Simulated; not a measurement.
# SiC (Moissanite 3C, F-43m): free strain along [001] against strain, fitted and tested on a withheld row

System: SiC (Moissanite 3C, F-43m), 1 C and 1 Si in the cell. From the study “SiC (Moissanite 3C, F-43m): modes against biaxial strain in the (001) plane”.

Method: DFT LDA, scalar-relativistic, plane waves, PAW; PAW set soft_1. Settings shared by all rows: cutoff 420 eV. The PAW files were made for PBE; the program adapts parts of them to the functional of the run, but their partial waves stay those of PBE, an approximation that was not tested in this session. Only the zone centre was solved, so an instability at another wavevector cannot show here.

Stress is positive in compression; energies are extrapolated to zero smearing, and E0 is that at rest; the axis is the normal of the plane; the edges not held and the atoms are relaxed in each cell.

Computed values, one withheld:

| strain (%) | free strain along [001] (%) |
| --- | --- |
| -4 | 2.701 |
| -3 | ? |
| -2 | 1.383 |
| -1 | 0.700 |
| 0 | 0.000 |
| 1 | -0.718 |
| 2 | -1.455 |
| 3 | -2.211 |
| 4 | -2.987 |

**Question.** Choose a law, fit it, and give the withheld free strain along [001] (strain = -3 %).

**Law.** A free edge answers a strain in proportion at first, so a cubic holds the ratio and its change. In symbols, y = c0 + c1 x + c2 x² + c3 x³, both in %, with free strain along [001] in %.

**Fit.** Least squares on 8 rows gives c0 = -1.3124e-4, c1 = -0.70898, c2 = -0.0089331 and c3 = -1.2640e-4.

| strain (%) | computed | fit | computed − fit |
| --- | --- | --- | --- |
| -4 | 2.701 | 2.7009 | 0.0001 |
| -2 | 1.383 | 1.3831 | -0.0001 |
| -1 | 0.700 | 0.7000 | 0.0000 |
| 0 | 0.000 | -0.0001 | 0.0001 |
| 1 | -0.718 | -0.7182 | 0.0002 |
| 2 | -1.455 | -1.4548 | -0.0002 |
| 3 | -2.211 | -2.2109 | -0.0001 |
| 4 | -2.987 | -2.9871 | 0.0001 |

At zero strain the ratio is −c1 = 0.709, which for a (001) plane of a cubic crystal is 2 C12/C11.

**Prediction.** At strain = -3 % the law predicts 2.0498 %. The computed value is 2.049 %, 0.0008 below the prediction (under 0.1 % of it). The row lies between fitted rows, so this is an interpolation. The miss is 7.1 times the rms residual of the fit, 0.0001.

Wall times in the study that this comes from, which may hold more runs than are used here (LDA, SiC, 2 atoms, cutoff 420 eV), all on 4 threads of Arm Neoverse V2, shared host:

| run | k-mesh | runs | wall time |
| --- | --- | --- | --- |
| cell relaxation | 10×10×10 | 1 | 1.6 s |
| cell relaxation | 12×12×12 | 9 | 1.6 to 4.6 s each |
| DFPT phonons | 12×12×12 | 9 | 8.2 to 27 s each |

[Hosts, paths, dates, database ids (printed as entryN), source tags and the programs' standing remarks are cut or masked in the printed files.]
